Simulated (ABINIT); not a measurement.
# KI (Pm-3m): G0W0 in ABINIT against the plane-wave cutoff, part 2 of 2

How does the gap of KI (Pm-3m) converge in the plane-wave cutoff?

ABINIT 10.8.3; LDA and many-body steps on it, plane waves. Known limits of the many-body steps: not at the basis limit; no spin-orbit coupling; coarse k mesh.

So far. Step 5 (Empty states on the mesh, 2×2×2 mesh, 44 bands): On this mesh the gap is 2.984 eV. Step 6 (Screening, 2×2×2 mesh, 40 bands, screening to 106.1 eV): Local fields lower ε∞ by 17 %. On a Γ-centred mesh this coarse the value itself is usually too large, while a short band sum pulls it down.

### 8. Screening, 2×2×2 mesh, 40 bands, screening to 106.1 eV

This step: RPA screening on LDA, plane waves, norm-conserving pseudopotentials.

run.abi

```
acell 3*1.0 Angstrom
rprim 
  4.291196660000 0.000000000000 0.000000000000
  0.000000000000 4.291196660000 0.000000000000
  0.000000000000 0.000000000000 4.291196660000
ntypat 2
znucl 19 53
natom 2
typat 1 2
xred 
  0.000000000000 0.000000000000 0.000000000000
  0.500000000000 0.500000000000 0.500000000000
pp_dirpath "pseudos"
pseudos "K.upf, I.upf"
ecut 26
ngkpt 2 2 2
nshiftk 1
shiftk 0 0 0
kptopt 1
chksymbreak 0
istwfk *1
occopt 1
irdwfk 1
optdriver 3
nband 40
ecuteps 3.9
inclvkb 2
awtr 1
symchi 1
indata_prefix "in"
outdata_prefix "out"
tmpdata_prefix "tmp"
```

Launch:

```bash
OMP_NUM_THREADS=1 mpirun -n 4 abinit run.abi > log
```

Numbers of over 12 decimals in the logs are rounded to 6 here.

What it wrote:

```text
.Version 10.8.3 of ABINIT. v10.8.2 released Aug 2026.

 Symmetries : space group Pm -3 m (#221); Bravais cP (primitive cubic)
[... echo of the input left out ...]
== DATASET  1 ==================================================================
-   mpi_nproc: 4, omp_nthreads: 1 (-1 if OMP is not activated)

--- !DatasetInfo
iteration_state: {dtset: 1, }
dimensions: {natom: 2, nkpt: 4, mband: 40, nsppol: 1, nspinor: 1, nspden: 1, mpw: 3407, }
cutoff_energies: {ecut:  26.0, pawecutdg:  -1.0, }
electrons: {nelect:   1.60000000E+01, charge:   0.00000000E+00, occopt:   1.00000000E+00, tsmear:   1.00000000E-02, }

 SCREENING: Calculation of the susceptibility and dielectric matrices

 Based on a program developped by R.W. Godby, V. Olevano, G. Onida, and L. Reining.
 Incorporated in ABINIT by V. Olevano, G.-M. Rignanese, and M. Torrent.
.Using double precision arithmetic ; gwpc =  8

[... cell and pseudopotentials left out ...]
--------------------------------------------------------------------------------

 ==== K-mesh for the wavefunctions ====
 Number of points in the irreducible wedge :     4
[... list of points left out ...]
 Together with 48 symmetry operations and time-reversal symmetry
 yields     8 points in the full Brillouin Zone.

 ==== Q-mesh for the screening function ====
 Number of points in the irreducible wedge :     4
[... list of points left out ...]
 Together with 48 symmetry operations and time-reversal symmetry
 yields     8 points in the full Brillouin Zone.

 setmesh: FFT mesh size selected  =    25x   25x   25
          total number of points  =        15625

 vcoul_init : cutoff-mode = AUXILIARY_FUNCTION
 q-points for optical limit:   1
     1)      0.000010    0.000020    0.000030

- screening: taking advantage of time-reversal symmetry
- Maximum band index for partially occupied states nbvw = 8
- Remaining bands to be divided among processors   nbcw = 32
- Number of bands treated by each node ~8

 Number of electrons calculated from density =   16.0000; Expected =   16.0000
 average of density, n =  0.030005
 r_s =    1.9964
 omega_plasma =   16.7090 [eV]

 calculating chi0 at frequencies [eV] :
  1    0.000000E+00    0.000000E+00
  2    0.000000E+00    1.670897E+01

--------------------------------------------------------------------------------
  q-point number  1        q = ( 0.000000, 0.000000, 0.000000) [r.l.u.]
--------------------------------------------------------------------------------
[... chi0 elements left out ...]
 For q-point:  0.000010 0.000020 0.000030
  dielectric constant =   4.7904
  dielectric constant without local fields =   5.7401

  Average fulfillment of the sum rule on Im[epsilon] for q-point    1 :     55.92  [%]
[... wings left out ...]
  q-point number  2        q = ( 0.500000, 0.000000, 0.000000) [r.l.u.]
--------------------------------------------------------------------------------
[... chi0 elements left out ...]
  Average fulfillment of the sum rule on Im[epsilon] for q-point    2 :     69.53  [%]

 [... 2 further q-points ...]
```

Elapsed: 2.9 s, on 4 MPI ranks of Arm Neoverse V1, shared host; peak memory 0.1 GiB.

Numbers from this step:

```
ε∞ with local fields, on this mesh, along the program's q direction : 4.790
the same without local fields                                       : 5.740
plasma frequency                                                    : 16.71 eV
plane waves in the screening matrix                                 : 179
```

### 9. 26 Ha

The self-energy is evaluated for the states that the input lists, and the levels follow from it, in one-shot runs by the linearised quasiparticle equation.

This step: G0W0 on LDA, plane waves, norm-conserving pseudopotentials.

run.abi, as its differences from that of step 8:

```diff
@@ -23,8 +23,17 @@
 irdwfk 1
-optdriver 3
+optdriver 4
 nband 40
+gwcalctyp 0
+ecutsigx 26
+symsigma 1
+nkptgw 2
+kptgw 
+  0.5000000000 0.5000000000 0.0000000000
+  0.0000000000 0.0000000000 0.0000000000
+bdgw 
+  6 10
+  6 11
 ecuteps 3.9
-inclvkb 2
-awtr 1
-symchi 1
+irdscr 1
+ppmodel 1
 indata_prefix "in"
```

What it wrote:

```text
.Version 10.8.3 of ABINIT. v10.8.2 released Aug 2026.

 Symmetries : space group Pm -3 m (#221); Bravais cP (primitive cubic)
[... echo of the input left out ...]
== DATASET  1 ==================================================================
-   mpi_nproc: 4, omp_nthreads: 1 (-1 if OMP is not activated)

--- !DatasetInfo
iteration_state: {dtset: 1, }
dimensions: {natom: 2, nkpt: 4, mband: 40, nsppol: 1, nspinor: 1, nspden: 1, mpw: 3407, }
cutoff_energies: {ecut:  26.0, pawecutdg:  -1.0, }
electrons: {nelect:   1.60000000E+01, charge:   0.00000000E+00, occopt:   1.00000000E+00, tsmear:   1.00000000E-02, }

 SIGMA: Calculation of the GW corrections

 Based on a program developped by R.W. Godby, V. Olevano, G. Onida, and L. Reining.
 Incorporated in ABINIT by V. Olevano, G.-M. Rignanese, and M. Torrent.
.Using double precision arithmetic ; gwpc =  8

[... cell and pseudopotentials left out ...]
--------------------------------------------------------------------------------

 ==== K-mesh for the wavefunctions ====
 Number of points in the irreducible wedge :     4
[... list of points left out ...]
 Together with 48 symmetry operations and time-reversal symmetry
 yields     8 points in the full Brillouin Zone.

 ==== Q-mesh for screening function ====
 Number of points in the irreducible wedge :     4
[... list of points left out ...]
 Together with 48 symmetry operations and time-reversal symmetry
 yields     8 points in the full Brillouin Zone.

 vcoul_init : cutoff-mode = AUXILIARY_FUNCTION
 q-points for optical limit:   1
     1)      0.000010    0.000020    0.000030
 setmesh: FFT mesh size selected  =    40x   40x   40
          total number of points  =        64000

 Number of electrons calculated from density =   16.0000; Expected =   16.0000
[...]
number of omega for Sigma on real axis              0
 max omega for Sigma on real axis  [eV]           0.00
 zcut for avoiding poles [eV]                     0.10

 EPSILON^-1 parameters (SCR file):
 dimension of the eps^-1 matrix on file            179
 dimension of the eps^-1 matrix used               179
 number of plane-waves for wavefunctions          3407
 number of bands                                    40
 number of q-points in IBZ                           4
 number of frequencies                               2
 number of real frequencies                          1
 number of imag frequencies                          1

 matrix elements of self-energy operator (all in [eV])

 Perturbative Calculation

--- !SelfEnergy_ee
iteration_state: {dtset: 1, }
kpoint     : [   0.500,    0.500,    0.000, ]
spin       : 1
KS_gap     :    3.663
QP_gap     :    5.451
Delta_QP_KS:    1.787
data: !SigmaeeData |
     Band     E0 <VxcDFT>   SigX SigC(E0)      Z dSigC/dE  Sig(E)    E-E0       E
        6  -0.428 -10.326 -13.513   2.184   0.801  -0.248 -11.130  -0.804  -1.232
        7  -0.428 -10.326 -13.513   2.184   0.801  -0.248 -11.130  -0.804  -1.232
        8   1.314 -11.348 -14.379   2.268   0.806  -0.240 -11.964  -0.615   0.698
[...]
--- !SelfEnergy_ee
iteration_state: {dtset: 1, }
kpoint     : [   0.000,    0.000,    0.000, ]
spin       : 1
KS_gap     :    3.353
QP_gap     :    5.208
Delta_QP_KS:    1.855
data: !SigmaeeData |
     Band     E0 <VxcDFT>   SigX SigC(E0)      Z dSigC/dE  Sig(E)    E-E0       E
[...]
10   5.879  -7.793  -3.162  -2.961   0.833  -0.201  -6.402   1.391   7.270
       11   5.879  -7.793  -3.162  -2.961   0.833  -0.201  -6.402   1.391   7.270

== END DATASET(S) ==============================================================
================================================================================

 -outvars: echo values of variables after computation  --------
           etotal      0.0000000000E+00
            nband          40
             nkpt           4
          spgroup         221
 [... the other variables as echoed above ...]

 Calculation completed.
```

It took 3.5 s on 4 MPI ranks; peak memory 0.46 GiB; 13 s of CPU time.

This step gave:

| Property | Result |
| --- | --- |
| G0W0 gap on the points computed | 4.790 eV |
| starting gap on the mesh | 2.985 eV |
| k of the valence top | 0.5, 0.5, 0 |
| k of the conduction bottom | 0, 0, 0 |
| Z at the valence top | 0.806 |
| Z at the conduction bottom | 0.835 |
| least direct G0W0 gap on the computed points | 5.208 eV |

The gap on the mesh goes from 2.98 eV to 4.79 eV, a correction of +1.81 eV.

### 10. Screening, 2×2×2 mesh, 40 bands, screening to 106.1 eV

This step: RPA screening on LDA, plane waves, norm-conserving pseudopotentials.

run.abi, as its differences from that of step 9:

```diff
@@ -14,3 +14,3 @@
 pseudos "K.upf, I.upf"
-ecut 26
+ecut 32
 ngkpt 2 2 2
@@ -23,17 +23,8 @@
 irdwfk 1
-optdriver 4
+optdriver 3
 nband 40
-gwcalctyp 0
-ecutsigx 26
-symsigma 1
-nkptgw 2
-kptgw 
-  0.5000000000 0.5000000000 0.0000000000
-  0.0000000000 0.0000000000 0.0000000000
-bdgw 
-  6 10
-  6 11
 ecuteps 3.9
-irdscr 1
-ppmodel 1
+inclvkb 2
+awtr 1
+symchi 1
 indata_prefix "in"
```

What it wrote:

```text
.Version 10.8.3 of ABINIT. v10.8.2 released Aug 2026.

 Symmetries : space group Pm -3 m (#221); Bravais cP (primitive cubic)
[... echo of the input left out ...]
== DATASET  1 ==================================================================
-   mpi_nproc: 4, omp_nthreads: 1 (-1 if OMP is not activated)

--- !DatasetInfo
iteration_state: {dtset: 1, }
dimensions: {natom: 2, nkpt: 4, mband: 40, nsppol: 1, nspinor: 1, nspden: 1, mpw: 4636, }
cutoff_energies: {ecut:  32.0, pawecutdg:  -1.0, }
[...]
--------------------------------------------------------------------------------
[... chi0 elements left out ...]
 For q-point:  0.000010 0.000020 0.000030
  dielectric constant =   4.7922
  dielectric constant without local fields =   5.7419

  Average fulfillment of the sum rule on Im[epsilon] for q-point    1 :     55.87  [%]
[... wings left out ...]
  q-point number  2        q = ( 0.500000, 0.000000, 0.000000) [r.l.u.]
--------------------------------------------------------------------------------
[... chi0 elements left out ...]
  Average fulfillment of the sum rule on Im[epsilon] for q-point    2 :     69.49  [%]

 [... 2 further q-points ...]
```

The job ended after 3.3 s (4 MPI ranks; peak memory 0.44 GiB).

Numbers from this step:

- ε∞ with local fields, on this mesh, along the program's q direction: 4.792
- the same without local fields: 5.742
- plasma frequency: 16.71 eV
- plane waves in the screening matrix: 179

### 11. 32 Ha

This step: G0W0 on LDA, plane waves, norm-conserving pseudopotentials.

run.abi, as its differences from that of step 10:

```diff
@@ -23,8 +23,17 @@
 irdwfk 1
-optdriver 3
+optdriver 4
 nband 40
+gwcalctyp 0
+ecutsigx 32
+symsigma 1
+nkptgw 2
+kptgw 
+  0.5000000000 0.5000000000 0.0000000000
+  0.0000000000 0.0000000000 0.0000000000
+bdgw 
+  6 10
+  6 11
 ecuteps 3.9
-inclvkb 2
-awtr 1
-symchi 1
+irdscr 1
+ppmodel 1
 indata_prefix "in"
```

What it wrote:

```text
.Version 10.8.3 of ABINIT. v10.8.2 released Aug 2026.

 Symmetries : space group Pm -3 m (#221); Bravais cP (primitive cubic)
[... echo of the input left out ...]
== DATASET  1 ==================================================================
-   mpi_nproc: 4, omp_nthreads: 1 (-1 if OMP is not activated)

--- !DatasetInfo
iteration_state: {dtset: 1, }
dimensions: {natom: 2, nkpt: 4, mband: 40, nsppol: 1, nspinor: 1, nspden: 1, mpw: 4636, }
cutoff_energies: {ecut:  32.0, pawecutdg:  -1.0, }
[...]
Band     E0 <VxcDFT>   SigX SigC(E0)      Z dSigC/dE  Sig(E)    E-E0       E
[...]
10   5.876  -7.801  -3.166  -2.962   0.833  -0.201  -6.408   1.393   7.269
       11   5.876  -7.801  -3.166  -2.962   0.833  -0.201  -6.408   1.393   7.269

== END DATASET(S) ==============================================================
================================================================================

 -outvars: echo values of variables after computation  --------
           etotal      0.0000000000E+00
            nband          40
             nkpt           4
          spgroup         221
 [... the other variables as echoed above ...]

 Calculation completed.
```

The job ended after 3.7 s (4 MPI ranks; peak memory 0.55 GiB; 14 s of CPU time).

This step gave:

```
G0W0 gap on the points computed              : 4.788 eV
starting gap on the mesh                     : 2.984 eV
k of the valence top                         : 0.5, 0.5, 0
k of the conduction bottom                   : 0, 0, 0
least direct G0W0 gap on the computed points : 5.206 eV
```

Against the run before, the gap moves by −0.002 eV.

### 12. Screening, 2×2×2 mesh, 40 bands, screening to 106.1 eV

This step: RPA screening on LDA, plane waves, norm-conserving pseudopotentials.

run.abi, as its differences from that of step 11:

```diff
@@ -14,3 +14,3 @@
 pseudos "K.upf, I.upf"
-ecut 32
+ecut 40
 ngkpt 2 2 2
@@ -23,17 +23,8 @@
 irdwfk 1
-optdriver 4
+optdriver 3
 nband 40
-gwcalctyp 0
-ecutsigx 32
-symsigma 1
-nkptgw 2
-kptgw 
-  0.5000000000 0.5000000000 0.0000000000
-  0.0000000000 0.0000000000 0.0000000000
-bdgw 
-  6 10
-  6 11
 ecuteps 3.9
-irdscr 1
-ppmodel 1
+inclvkb 2
+awtr 1
+symchi 1
 indata_prefix "in"
```

What it wrote:

```text
.Version 10.8.3 of ABINIT. v10.8.2 released Aug 2026.

 Symmetries : space group Pm -3 m (#221); Bravais cP (primitive cubic)
[... echo of the input left out ...]
== DATASET  1 ==================================================================
-   mpi_nproc: 4, omp_nthreads: 1 (-1 if OMP is not activated)

--- !DatasetInfo
iteration_state: {dtset: 1, }
dimensions: {natom: 2, nkpt: 4, mband: 40, nsppol: 1, nspinor: 1, nspden: 1, mpw: 6488, }
cutoff_energies: {ecut:  40.0, pawecutdg:  -1.0, }
[...]
--------------------------------------------------------------------------------
[... chi0 elements left out ...]
 For q-point:  0.000010 0.000020 0.000030
  dielectric constant =   4.7923
  dielectric constant without local fields =   5.7421

  Average fulfillment of the sum rule on Im[epsilon] for q-point    1 :     55.87  [%]
[... wings left out ...]
  q-point number  2        q = ( 0.500000, 0.000000, 0.000000) [r.l.u.]
--------------------------------------------------------------------------------
[... chi0 elements left out ...]
  Average fulfillment of the sum rule on Im[epsilon] for q-point    2 :     69.48  [%]

 [... 2 further q-points ...]
```

Run time: 3.8 s. Hardware: 4 MPI ranks; peak memory 0.49 GiB; 15 s of CPU time.

Numbers from this step:

```yaml
eps_infinity_with_local_fields_on_this_mesh_along_the_program_s_q_direction: 4.792
the_same_without_local_fields: 5.742
plasma_frequency: 16.71 eV
plane_waves_in_the_screening_matrix: 179
```

### 13. 40 Ha

This step: G0W0 on LDA, plane waves, norm-conserving pseudopotentials.

run.abi, as its differences from that of step 12:

```diff
@@ -23,8 +23,17 @@
 irdwfk 1
-optdriver 3
+optdriver 4
 nband 40
+gwcalctyp 0
+ecutsigx 40
+symsigma 1
+nkptgw 2
+kptgw 
+  0.5000000000 0.5000000000 0.0000000000
+  0.0000000000 0.0000000000 0.0000000000
+bdgw 
+  6 10
+  6 11
 ecuteps 3.9
-inclvkb 2
-awtr 1
-symchi 1
+irdscr 1
+ppmodel 1
 indata_prefix "in"
```

What it wrote:

```text
.Version 10.8.3 of ABINIT. v10.8.2 released Aug 2026.

 Symmetries : space group Pm -3 m (#221); Bravais cP (primitive cubic)
[... echo of the input left out ...]
== DATASET  1 ==================================================================
-   mpi_nproc: 4, omp_nthreads: 1 (-1 if OMP is not activated)

--- !DatasetInfo
iteration_state: {dtset: 1, }
dimensions: {natom: 2, nkpt: 4, mband: 40, nsppol: 1, nspinor: 1, nspden: 1, mpw: 6488, }
cutoff_energies: {ecut:  40.0, pawecutdg:  -1.0, }
[...]
Band     E0 <VxcDFT>   SigX SigC(E0)      Z dSigC/dE  Sig(E)    E-E0       E
[...]
10   5.875  -7.801  -3.166  -2.962   0.833  -0.201  -6.408   1.393   7.269
       11   5.875  -7.801  -3.166  -2.962   0.833  -0.201  -6.408   1.393   7.269

== END DATASET(S) ==============================================================
================================================================================

 -outvars: echo values of variables after computation  --------
           etotal      0.0000000000E+00
            nband          40
             nkpt           4
          spgroup         221
 [... the other variables as echoed above ...]

 Calculation completed.
```

Elapsed: 4.1 s, on 4 MPI ranks; peak memory 0.63 GiB; 16 s of CPU time.

This step gave:

* G0W0 gap on the points computed: 4.788 eV
* starting gap on the mesh: 2.984 eV
* k of the valence top: 0.5, 0.5, 0
* k of the conduction bottom: 0, 0, 0
* least direct G0W0 gap on the computed points: 5.207 eV

Against the run before, the gap moves by +0.000 eV.

### 14. Side by side

Times are wall times on 4 MPI ranks of Arm Neoverse V1, shared host, good to a factor of about two. A run's time includes the screening step that it read.

| run | mesh | bands | screening cutoff (eV) | DFT gap (eV) | gap on the mesh (eV) | direct (eV) | ε∞ used | time |
| --- | --- | --- | --- | --- | --- | --- | --- | --- |
| 19 Ha | 2×2×2 | 40 | 106.1 | 3.001 | 4.814 | 5.232 | 4.76 | 6 s |
| 26 Ha | 2×2×2 | 40 | 106.1 | 2.985 | 4.790 | 5.208 | 4.79 | 6.4 s |
| 32 Ha | 2×2×2 | 40 | 106.1 | 2.984 | 4.788 | 5.206 | 4.79 | 7 s |
| 40 Ha | 2×2×2 | 40 | 106.1 | 2.984 | 4.788 | 5.207 | 4.79 | 7.8 s |

### 15. Summary of results

```json
{
 "19 Ha": "4.814 eV",
 "26 Ha": "4.790 eV",
 "32 Ha": "4.788 eV",
 "40 Ha": "4.788 eV",
 "known limits": "not at the basis limit; no spin-orbit coupling; coarse k mesh"
}
```

**Reading.** The setting moved: plane-wave cutoff. From 19 Ha to 40 Ha the gap moves by −0.03 eV. It holds to 0.03 eV from 19 Ha on. Bands and screening cutoff are coupled, so a series along one setting does not show full convergence. Bands and cutoff are finite, so the gap is not at the basis limit. The miss can reach some tenths of an eV and take either sign; the mesh is an error of its own. In the G0W0 runs levels were corrected at 2 k points alone, so a gap called «on the mesh» is the least over those, and an edge elsewhere would be missed. The 2×2×2 mesh is coarse for this cell, which bears on the long-range parts of exchange and screening. The many-body steps are scalar-relativistic: spin-orbit coupling is not in them.

[Paths, hosts, dates, memory and timing lines, banners, echoed tables and standing remarks are left out of the program output.]

[Logs are printed without paths, hosts, clocks, repeated set-up lines and the standing remarks that a program may print on its own settings, such as how far it seeks lower states.]

[Runs of the session that timed out or met a known fault of the program may be left out.]

[Hosts, paths, dates, database ids (printed as entryN), source tags and the programs' standing remarks are cut or masked in the printed files.]

[G0W0 gaps are taken among the corrected bands and points alone; a level outside them can change the order at an edge.]

[Where the unnamed code stands beside ABINIT at settings called matched, ABINIT's density can come from a denser mesh and the files from another edition; pairs whose starting gaps differed by over 0.03 eV were left out, so agreement reads better than it is.]
